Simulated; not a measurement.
# TmAu (Pm-3m): phonons and vibrational spectra, part 2 of 2

Task: relax TmAu (Pm-3m), then find its harmonic phonons.

DFT LDA, scalar-relativistic, plane waves, PAW.

So far. Step 5 (The orders compared): The start carried on is the ferromagnetic one. Step 7 (Tight relaxation): The forces vanish by symmetry and the pressure is 0.000 GPa, within the tolerances set. The cell now holds 21.16 Å³/atom. The relaxed cell has a = 3.485 Å (conventional setting).

In doubt: a part-filled 4f shell, where there is one, can sit in one of many states, so energies may not be the lowest and differences between runs may mislead; derivatives with an open 4f shell can jump between states, which bears on forces and vibrations.

## 8. Modes at Γ

The zone centre comes first: it holds the modes that light can see, as far as symmetry allows. No field response is asked, since the mesh shows no gap.

input.yaml

```yaml
crystal:
  lattice:
    - [3.4848123057, 0.0, 0.0]
    - [0.0, 3.4848123057, 0.0]
    - [0.0, 0.0, 3.4848123057]
  atoms:
    - { symbol: Tm, position: [0.5, 0.5, 0.5], spin: 1.43 }
    - { symbol: Au, position: [0.0, 0.0, 0.0] }
kpoints:
  mp_grid: { grid: [12, 12, 12] }
hamiltonian:
  xc: lda
scf:
  occupations: { method: gaussian, width: 0.15 }
output:
  eigenvalues: true
  populations: true
magnetization:
  spin_polarized: true
phonons:
  method: dfpt
```

Run with:

```
> dft run input.yaml --threads 8 --pin off --max-ram 14336MiB --backend cpu --events-out ev --progress --plain --runs-dir out
```

Numbers of over 12 decimals in the logs are rounded to 6 here.

Log:

```text
[...]
Crystal: 2 atoms, lattice volume = 42.319 Å³
Basis set: ecut = 420 eV, 799 PW (Γ), exchange–correlation on 48×48×48 points (8 copies of the dense FFT grid, shifted against one another)
Bands: 27, of which v1, the nominal top of the filled ones, is band 21 counted from 1 (20 counted from 0)
Symmetry: 48 space group operations
[...]
k-points: 84 of 1728
[...]
Starting moments: Σ|m| = 1.43 μB on 1 of 2 sites
[...]
SCF 1 converged in 14 iterations: F = -25548.970661 eV  dr2 = 1.38e-8
[...]
a single point of the input's cell can leave the moments in the input for a lower state (scf.lower_state_search): this run first made a single point of its cell. This run's own SCFs start from the density of the state that the single point found, with the moments in the input. The single point stayed on the moments in the input.
k-points: 196 of 1728 (irreducible under 8 space group operations, time reversal used)
[...]
Stability of the state it starts from, as read at its close in the collinear treatment: not read negative (Ritz values of 1 − χ₀K, real part plus size of imaginary part, from 0.33 to 0.49, by its mixing steps under the symmetry group of the SCF that read it); its run was given moments
[...]
SCF iter   7: F=-25548.970661 eV  HF=-25548.970661 eV  |F-HF|=3.64e-12  |Δ(HF+E_count)|=  1.09e-11  Δρ=1.28e-7 (↑1.44e-8 ↓1.28e-7)  dr2=5.47e-12  dr2_m=1.48e-12  M=1.304 μB ∫|m|=1.310 μB  ethr=1.00e-12  ⟨swp⟩=6.1  Hψ=59394  notcnv=0
SCF 2 converged in 7 iterations: F = -25548.970661 eV  dr2 = 5.47e-12
DFPT response loops at Γ: preconditioner auto → Kerker (q_TF=auto, 2.725 Å⁻¹) (partly filled bands, converged f_vac=0.000); β = 1.00, the filter's whole step (`scf.mixing.beta` (0.30) is not read by the response loops under this deck's `scf.mixing.preconditioner`; to damp them name `kerker` or `kerker_dos`, under which they read `scf.mixing.beta`, and type it under 1.00, their step now; both keys bind the ground state too); Broyden in place of MSR1
SCF converged after 7 iterations
Magnetization: 1.3039 μB (21.6519 up, 20.3481 down)
Absolute magnetization: 1.3096 μB (∫|ρ↑−ρ↓|, with the PAW one-centre terms)
[...]
Per-site moments (μB) at R_I (Å): [(1.303906, 1.244899), (-0.00189647, 1.244899)]
Free energy (F): -25548.970661 eV
[...]
Internal energy: -25548.821950 eV  (E = F + TS)
E sigma→0 (E₀):  -25548.896305 eV
Entropy (-TS):   -0.148711 eV (-74.356 meV/atom)
Fermi energy:    17.187759 eV
[...]
--- Band table (eV; the first three rows and the last of 392) ---
  k-point 0 ↑: bands = [... 17 lower, 16.1266, 16.1266, 16.1266, 16.1819, 19.2758, 19.2758, 23.8087, 23.8087, ... 2 higher]
  k-point 1 ↑: bands = [... 17 lower, 16.1174, 16.1330, 16.1330, 16.1875, 19.2085, 19.2465, 22.6843, 22.6843, ... 2 higher]
  k-point 2 ↑: bands = [... 17 lower, 16.0923, 16.1513, 16.1513, 16.2033, 18.9660, 19.0233, 21.6889, 21.6889, ... 2 higher]
  k-point 195 ↓: bands = [... 17 lower, 16.9985, 16.9985, 16.9985, 17.1550, 17.1550, 17.1550, 18.4367, 25.3589, ... 2 higher]
--- Phonons (Γ-DFPT): 2 representative perturbations + reference, on 196 of 1728 k-points (Σ response iterations 6) ---
  k mesh reduced under 8 symmetry operations, with k and −k counted as one. Each operation leaves every solved perturbation unchanged. A smaller set is not used because it would not reduce the number of displacements times k-points to solve
  ASR residual: 1.251e-4 → 0.000e0 eV/Å²; symmetrization residual: 3.032e-5 eV/Å²
  ASR residual per site (eV/Å²): 1.25e-4 3.75e-6
  Γ frequencies (cm⁻¹): 0.00 0.00 0.00 99.00 99.00 99.00
  non-analytic LO–TO correction: not included (Born effective charges unavailable; polar crystals: no LO–TO splitting at Γ)
--- Löwdin populations: 2 sites ---
  site symbol       q [e]    m [muB]
     0     Tm     23.5000     1.3013
     1     Au     18.3925     0.0062
  spilling = 0.002559 (of n_electrons = 42.000000)
```

The job ended after 22 s (8 threads of Intel Xeon Platinum 8488C (Sapphire Rapids), shared host; peak memory 1.4 GiB).

Numbers from this step:

```
sum-rule residual before enforcement                    : 1.25e-4 eV/Å²
point group                                             : m-3m
highest optical mode at the zone centre (no LO-TO term) : 99 cm⁻¹
lowest optical zone-centre mode                         : 99 cm⁻¹
```

Patterns of degenerate modes are one choice out of their space. Modes at Γ, with each element's share of the kinetic energy:

| mode | frequency (cm⁻¹) | symmetry | Tm % | Au % |
| --- | --- | --- | --- | --- |
| 1 | 0.0 | acoustic | 46 | 54 |
| 2 | 0.0 | acoustic | 46 | 54 |
| 3 | 0.0 | acoustic | 46 | 54 |
| 4 | 99.0 | T1u | 54 | 46 |
| 5 | 99.0 | T1u | 54 | 46 |
| 6 | 99.0 | T1u | 54 | 46 |

Displacements in mode 5 (99.0 cm⁻¹), the largest set to 1:
```
Tm1  0.00  0.18  1.00
Au2  0.00 -0.16 -0.86
```

Before it was imposed, the acoustic sum rule was missed by 1.3e-4 eV/Å². Small misses are needed for a sound result but don't prove that mesh and cutoff are converged. The lowest optical mode is real, 99.0 cm⁻¹.

## 9. Response at finite wavevector

Stability and thermal properties need the whole zone. Linear response on a 4×4×4 q mesh gives force constants as far as a supercell of that size would.

input.yaml, as its differences from that of step 8:

```diff
@@ -21 +21,8 @@
   method: dfpt
+  qmesh: [4, 4, 4]
+  temperatures: { t_max: 1000, t_step: 50 }
+  qpath:
+    path:
+      - [[0.0, 0.0, 0.0], [0.0, 0.5, 0.0], [0.5, 0.5, 0.0], [0.0, 0.0, 0.0], [0.5, 0.5, 0.5], [0.0, 0.5, 0.0]]
+      - [[0.5, 0.5, 0.5], [0.5, 0.5, 0.0]]
+    npoints: 10
```

Log:

```text
[...]
Crystal: 2 atoms, lattice volume = 42.319 Å³
Basis set: ecut = 420 eV, 799 PW (Γ), exchange–correlation on 48×48×48 points (8 copies of the dense FFT grid, shifted against one another)
Bands: 27, of which v1, the nominal top of the filled ones, is band 21 counted from 1 (20 counted from 0)
Symmetry: 48 space group operations
[...]
k-points: 84 of 1728
[...]
Starting moments: Σ|m| = 1.43 μB on 1 of 2 sites
[...]
SCF 1 converged in 14 iterations: F = -25548.970661 eV  dr2 = 1.38e-8
[...]
SCF iter   6: F=-25548.970661 eV  HF=-25548.970661 eV  |F-HF|=7.28e-12  |Δ(HF+E_count)|=  7.28e-12  Δρ=1.68e-7 (↑2.33e-8 ↓1.68e-7)  dr2=7.95e-12  dr2_m=2.36e-12  M=1.304 μB ∫|m|=1.310 μB  ethr=1.00e-12  ⟨swp⟩=6.7  Hψ=27761  notcnv=0
SCF 2 converged in 6 iterations: F = -25548.970661 eV  dr2 = 7.95e-12
[...]
SCF iter   4: F=-25548.970661 eV  HF=-25548.970661 eV  |F-HF|=1.09e-11  |Δ(HF+E_count)|=  7.28e-12  Δρ=1.42e-7 (↑1.69e-8 ↓1.42e-7)  dr2=6.38e-12  dr2_m=1.72e-12  M=1.304 μB ∫|m|=1.310 μB  ethr=1.00e-12  ⟨swp⟩=4.0  Hψ=17560  notcnv=0
SCF 3 converged in 4 iterations: F = -25548.970661 eV  dr2 = 6.38e-12
phonons: the bands overlap, so this run is a metal and interpolates without the dipole-dipole term. If the crystal is really an insulator or semiconductor, its LO-TO splitting is missing
NSCF: frozen V_eff on 84 k-points
[...]
DFPT response loops at q = (0, 0, 0) (fractional): preconditioner auto → Kerker (q_TF=auto, 2.725 Å⁻¹) (partly filled bands, converged f_vac=0.000); β = 1.00, the filter's whole step (`scf.mixing.beta` (0.30) is not read by the response loops under this deck's `scf.mixing.preconditioner`; to damp them name `kerker` or `kerker_dos`, under which they read `scf.mixing.beta`, and type it under 1.00, their step now; both keys bind the ground state too); Broyden in place of MSR1
[...]
SCF converged after 6 iterations
Magnetization: 1.3039 μB (21.6519 up, 20.3481 down)
Absolute magnetization: 1.3096 μB (∫|ρ↑−ρ↓|, with the PAW one-centre terms)
[...]
Per-site moments (μB) at R_I (Å): [(1.303905, 1.244899), (-0.00189648, 1.244899)]
Free energy (F): -25548.970661 eV
[...]
Internal energy: -25548.821950 eV  (E = F + TS)
E sigma→0 (E₀):  -25548.896305 eV
Entropy (-TS):   -0.148711 eV (-74.355 meV/atom)
Fermi energy:    17.187758 eV
[...]
--- Band table (eV; the first three rows and the last of 168) ---
  k-point 0 ↑: bands = [... 17 lower, 16.1266, 16.1266, 16.1266, 16.1819, 19.2758, 19.2758, 23.8087, 23.8087, ... 2 higher]
  k-point 1 ↑: bands = [... 17 lower, 16.1174, 16.1330, 16.1330, 16.1875, 19.2085, 19.2465, 22.6843, 22.6843, ... 2 higher]
  k-point 2 ↑: bands = [... 17 lower, 16.0923, 16.1513, 16.1513, 16.2033, 18.9660, 19.0233, 21.6889, 21.6889, ... 2 higher]
  k-point 83 ↓: bands = [... 17 lower, 16.9985, 16.9985, 16.9985, 17.1550, 17.1550, 17.1550, 18.4367, 25.3589, ... 2 higher]
--- Phonons (Γ-DFPT): 2 representative perturbations + reference (Σ response iterations 6) ---
  ASR residual: 1.486e-4 → 0.000e0 eV/Å²; symmetrization residual: 6.016e-6 eV/Å²
  ASR residual per site (eV/Å²): 1.49e-4 8.92e-5
  Γ frequencies (cm⁻¹): 0.00 0.00 0.00 99.00 99.00 99.00
--- Phonons (arbitrary-q DFPT): 10 irreducible q on the 4×4×4 mesh ---
  q = [0.0000, 0.0000, 0.0000] (star 1, of the zone-centre solve; hermiticity 3.67e-6, symmetrization 2.84e-11): -0.00 -0.00 -0.00 99.00 99.00 99.00
  q = [0.0000, 0.0000, 0.2500] (star 6, 4 solved perturbations in 1848 linear systems a pass and spin channel, the states on 588 of 1728 k-point pairs; hermiticity 5.68e-6, symmetrization 2.75e-12): 38.79 38.79 56.63 91.55 91.55 104.46
[...]
q = [0.0000, 0.2500, -0.5000] (star 12, 6 solved perturbations on 588 of 1728 k-point pairs; hermiticity 6.84e-6, symmetrization 1.44e-13): 42.87 52.11 64.62 72.13 101.79 119.00
[...]
sum rule: each row above includes the acoustic sum rule's correction from the zone centre's row sums; it moved no ω² by more than (0.49 cm⁻¹)²
  mesh force constants: q→R imaginary residual 2.72e-18; ASR residual 1.486e-4 → 0.000e0 eV/Å²; symmetrization residual 4.441e-15 eV/Å²
  interpolated dispersion: 62 rows × 6 modes
  density of states and harmonic sums: on the 20×20×20 q-mesh, interpolated from the force constants of a 4×4×4 supercell (no non-analytic term)
  largest difference from the sums on the solved wave vectors: F 1.53e-2 eV, S 1.93e-5 and C_V 4.01e-6 eV/K
  zero-point energy: 0.027998 eV/cell   skipped modes (ω ≤ 0): 3   left out of the sums: 6.25e-5 of the cell's modes: C_V's classical limit lies that fraction below 3 k_B per atom; for a crystal, a wire or a layer, F and S can be off by more, and a phonons.interpolated_qmesh denser along its periods is the remedy for the sampling
--- Löwdin populations: 2 sites ---
  site symbol       q [e]    m [muB]
     0     Tm     23.5000     1.3013
     1     Au     18.3925     0.0062
  spilling = 0.002559 (of n_electrons = 42.000000)
```

It took 8 min on 8 threads; peak memory 5.4 GiB.

Numbers from this step:

```yaml
sum_rule_residual_before_enforcement: 1.49e-4 eV/Å²
lowest_frequency_on_the_path: 0 cm⁻¹
highest_frequency_on_the_path_or_at_a_solved_wavevector: 120 cm⁻¹
mean_frequency: 75.3 cm⁻¹
debye_temperature_second_moment: 149 K
logarithmic_mean_frequency: 69.7 cm⁻¹
lowest_mode_on_the_q_mesh_acoustic_modes_at_gamma_apart: 28.41 cm⁻¹
zero_point_energy_per_atom: 14 meV
heat_capacity_at_300_k: 24.64 J/(mol atoms K)
vibrational_entropy_at_300_k: 52.44 J/(mol atoms K)
```

Frequencies (cm⁻¹) solved at each irreducible wavevector; negative means imaginary. Frequencies by wavevector, by row:

| q in reciprocal lattice units | star | mode 1 | mode 2 | mode 3 | mode 4 | mode 5 | mode 6 |
| --- | --- | --- | --- | --- | --- | --- | --- |
| 0 0 0 | 1 | 0 | 0 | 0 | 99 | 99 | 99 |
| 0 0 0.25 | 6 | 38.8 | 38.8 | 56.6 | 91.5 | 91.5 | 104.5 |
| 0 0 -0.5 | 3 | 67.4 | 67.4 | 70.9 | 71.8 | 71.8 | 119.1 |
| 0 0.25 0.25 | 12 | 29.4 | 49.7 | 68.7 | 84.7 | 97.4 | 106.8 |
| 0 0.25 -0.5 | 12 | 42.9 | 52.1 | 64.6 | 72.1 | 101.8 | 119 |
| 0 -0.5 -0.5 | 3 | 28.4 | 28.4 | 62.4 | 70.9 | 120 | 120 |
| 0.25 0.25 0.25 | 8 | 49.2 | 49.2 | 58.9 | 98.9 | 101.2 | 101.2 |
| 0.25 0.25 -0.5 | 12 | 41.8 | 50.2 | 65.9 | 91.6 | 100.2 | 117.3 |
| 0.25 -0.5 -0.5 | 6 | 48 | 48 | 62.5 | 89.2 | 116 | 116 |
| -0.5 -0.5 -0.5 | 1 | 61.2 | 61.2 | 61.2 | 112.1 | 112.1 | 112.1 |

Interpolated from a 4×4×4 q mesh. Phonon branches along the path, in cm⁻¹:

| point | branch 1 | branch 2 | branch 3 | branch 4 | branch 5 | branch 6 |
| --- | --- | --- | --- | --- | --- | --- |
| Γ | 0 | 0 | 0 | 99 | 99 | 99 |
| halfway | 39 | 39 | 57 | 92 | 92 | 104 |
| X | 67 | 67 | 71 | 72 | 72 | 119 |
| halfway | 43 | 52 | 65 | 72 | 102 | 119 |
| M | 28 | 28 | 62 | 71 | 120 | 120 |
| halfway | 29 | 50 | 69 | 85 | 97 | 107 |
| Γ | 0 | 0 | 0 | 99 | 99 | 99 |
| halfway | 49 | 49 | 59 | 99 | 101 | 101 |
| R | 61 | 61 | 61 | 112 | 112 | 112 |
| halfway | 42 | 50 | 66 | 92 | 100 | 117 |
| X | 67 | 67 | 71 | 72 | 72 | 119 |
| jump to R | 61 | 61 | 61 | 112 | 112 | 112 |
| halfway | 48 | 48 | 62 | 89 | 116 | 116 |
| M | 28 | 28 | 62 | 71 | 120 | 120 |

The phonon branches as a text plot (rows in cm⁻¹):

```
    118 |      ***********                         *******   ****
    112 |     *      *    ***               *******       ***
    108 |    *      *        *             **    **
    102 |  **              ** ***       ***       ***      *
     98 |***       *         *  *********          * *      *
     92 |   *                 **    *  *            * *
     88 |    *    *           *      **              * *     *
     82 |     *              *                        *
     78 |      * *        ***                          **     *
     72 |      ***********                              **     **
     68 |     * ****         **      ***            ******
     63 |    * *  * ****** **               ********   ** *******
     58 |   *      *      ***  *        *  * *  **    *    *
     52 |     *   *       *              ** *     **** *    *
     48 |    *     **        *      *   *  *       *  *      *
     42 |            *   *    * *      *            **
     38 |  **       *                                         *
     32 |            ** * ***  *     **                        *
     28 | *            ***   **    *                            *
     22 |  *                   ***  *
     18 | *
     12 |*                      ** *
      8 |*                       *
      2 |                         *
         Γ      X      M          Γ            R        X|R     M
```

The phonon density of states has structure finer than the step of the table below, so its rows give means over 5 cm⁻¹, whole bins alone (the curve runs from 0.5 to 120 cm⁻¹). Peaks (cm⁻¹: height): 41.5: 0.0861, 62.5: 0.205, 118.5: 0.129.

Tetrahedra on a 20×20×20 mesh, mean over bins of 1 cm-1. Interpolated from a 4×4×4 q mesh. Table of phonon density of states by wavenumber; means over each step:

| wavenumber (cm⁻¹) | phonon density of states (1/cm⁻¹/cell) |
| --- | --- |
| 5 | 1.5e-4 |
| 10 | 9.7e-4 |
| 15 | 0.00245 |
| 20 | 0.00471 |
| 25 | 0.00847 |
| 30 | 0.0270 |
| 35 | 0.0500 |
| 40 | 0.0714 |
| 45 | 0.0662 |
| 50 | 0.0782 |
| 55 | 0.0698 |
| 60 | 0.0895 |
| 65 | 0.109 |
| 70 | 0.0270 |
| 75 | 0.0346 |
| 80 | 0.0397 |
| 85 | 0.0492 |
| 90 | 0.0659 |
| 95 | 0.0681 |
| 100 | 0.0565 |
| 105 | 0.0630 |
| 110 | 0.0744 |
| 115 | 0.101 |

Phonopy on the run's constants, 17x17x17 mesh, Gaussian sigma 2.0 cm-1. Interpolated from a 4×4×4 q mesh. The partial phonon density of states by wavenumber; read off at these points; values in 1/cm⁻¹/cell:

| wavenumber (cm⁻¹) | Au | Tm |
| --- | --- | --- |
| -5.0 | 0 | 0 |
| 0.0 | 6.9e-5 | 5.9e-5 |
| 5.0 | 7.3e-5 | 5.7e-5 |
| 10.0 | 6.5e-4 | 5.4e-4 |
| 15.0 | 0.00147 | 0.00116 |
| 20.0 | 0.00264 | 0.00200 |
| 25.0 | 0.00592 | 0.00394 |
| 30.0 | 0.0195 | 0.00897 |
| 35.0 | 0.0347 | 0.0143 |
| 40.0 | 0.0495 | 0.0202 |
| 41.4 | 0.0520 | 0.0207 |
| 45.0 | 0.0486 | 0.0175 |
| 50.0 | 0.0594 | 0.0164 |
| 55.0 | 0.0540 | 0.0143 |
| 60.0 | 0.0806 | 0.0127 |
| 63.0 | 0.115 | 0.00969 |
| 65.0 | 0.0963 | 0.00625 |
| 70.0 | 0.0249 | 0.00805 |
| 75.0 | 0.00422 | 0.0288 |
| 80.0 | 0.00879 | 0.0308 |
| 85.0 | 0.0132 | 0.0369 |
| 90.0 | 0.0156 | 0.0481 |
| 92.7 | 0.0180 | 0.0512 |
| 95.0 | 0.0164 | 0.0462 |
| 100.0 | 0.0158 | 0.0452 |
| 105.0 | 0.0135 | 0.0515 |
| 110.0 | 0.0113 | 0.0604 |
| 115.0 | 0.0132 | 0.0828 |
| 116.2 | 0.0135 | 0.0853 |
| 120.0 | 0.00627 | 0.0390 |
| 125.0 | 6.2e-5 | 3.3e-4 |
| 130.0 | 0 | 0 |

Second derivatives of the energy by pair, one row for each kind of neighbour of each atom listed. Each entry sums the pair over the periodic images of the supercell that the q mesh stands for, and in a polar crystal it holds the long-range dipole part too. Force constants by pair, by row:

| atom | neighbour | distance (Å) | third of the trace (eV/Å²) | along the pair's line (eV/Å²) |
| --- | --- | --- | --- | --- |
| Tm1 | itself | 0 | 5.355 | – |
| Tm1 | Au | 3.018 | -0.3816 | -1.276 |
| Tm1 | Tm | 3.485 | -0.3063 | -1.11 |
| Tm1 | Tm | 4.928 | 0.0075 | -0.0524 |
| Tm1 | Au | 5.779 | -0.0083 | -0.0135 |
| Tm1 | Tm | 6.036 | -0.0396 | -0.1182 |
| Tm1 | Tm | 6.97 | 0.0214 | 0.1384 |
| Au2 | itself | 0 | 3.071 | – |
| Au2 | Tm | 3.018 | -0.3816 | -1.276 |
| Au2 | Au | 3.485 | 0.0673 | 0.0419 |
| Au2 | Au | 4.928 | -0.0045 | -0.0139 |
| Au2 | Tm | 5.779 | -0.0083 | -0.0135 |
| Au2 | Au | 6.036 | -0.0194 | -0.075 |
| Au2 | Au | 6.97 | -0.0093 | -0.0092 |

Harmonic thermodynamic functions per atom, from the density of states. Interpolated from a 4×4×4 q mesh. Thermodynamic functions, by row:

| T (K) | F_vib (meV/atom) | S (J/mol-atom/K) | C_V (J/mol-atom/K) |
| --- | --- | --- | --- |
| 0 | 14 | 0 | 0 |
| 50 | 11.69 | 12.28 | 16.98 |
| 100 | 1.47 | 26.21 | 22.42 |
| 200 | -35.01 | 42.52 | 24.27 |
| 300 | -84.56 | 52.44 | 24.64 |
| 400 | -142.8 | 59.55 | 24.77 |
| 500 | -207.5 | 65.09 | 24.83 |
| 600 | -277.3 | 69.62 | 24.86 |
| 700 | -351.5 | 73.45 | 24.89 |
| 800 | -429.4 | 76.78 | 24.9 |
| 900 | -510.5 | 79.71 | 24.91 |
| 1000 | -594.5 | 82.33 | 24.91 |

Harmonic mean-square displacement, third of the trace. Interpolated from a 4×4×4 q mesh. Mean square displacements, by row:

| T (K) | Tm1 U_eq (Å²) | Au2 U_eq (Å²) |
| --- | --- | --- |
| 0 | 0.0013 | 0.00158 |
| 100 | 0.00329 | 0.00494 |
| 300 | 0.00925 | 0.01427 |
| 600 | 0.01839 | 0.02843 |

Symmetry leaves 10 wavevectors to solve. The lowest mode among them, the acoustic zeros apart, lies at q = (0, -0.5, -0.5) and is real, 28.4 cm⁻¹.

## 10. Results

| Item | Value |
| --- | --- |
| space group after relaxation (within 0.01 Å) | Pm-3m |
| volume per atom | 21.2 Å³ |
| electronic character | no gap on this mesh |
| highest optical mode at the zone centre (no LO-TO term) | 99.0 cm⁻¹ |
| lowest optical zone-centre mode | 99.0 cm⁻¹ |
| lowest mode on the q mesh (acoustic modes at Γ apart) | 28.4 cm⁻¹ |
| highest frequency on the path or at a solved wavevector | 120 cm⁻¹ |
| zero-point energy per atom | 14 meV |
| heat capacity at 300 K | 24.6 J/(mol atoms K) |
| vibrational entropy at 300 K | 52.4 J/(mol atoms K) |
| Debye temperature (second moment) | 149 K |
| imaginary modes on the 4×4×4 q mesh | none |
| net magnetic moment of the cell as run | 1.30 μB |

What this shows: The structure is a minimum as far as tested: no mode is imaginary at the 10 irreducible wavevectors of the 4×4×4 mesh, and the softest away from the acoustic zeros lies at 28 cm⁻¹. The optical modes at Γ form one degenerate level at 99 cm⁻¹. The magnetic start carried on was not the lowest tried: another (antiferromagnetic, q = (0, 0, 0.5)) ended 2.8 meV/atom lower in single points. The magnetic state is the one that the run reached from its starting moments; a lower one was not ruled out. With no gap, or one that is small against the smearing, the frequencies hang on the k mesh and the smearing, most of all near Kohn anomalies. The 4f shell is treated without a U, so valence and screening may be off. Spin-orbit coupling is left out, which can matter for the heavy elements here. These are harmonic frequencies at zero temperature: anharmonic shifts, linewidths and thermal expansion are left out.

[Logs are printed without paths, hosts, clocks, repeated set-up lines and the standing remarks that a program may print on its own settings, such as how far it seeks lower states.]

[Hosts, paths, dates, database ids (printed as entryN), source tags and the programs' standing remarks are cut or masked in the printed files.]
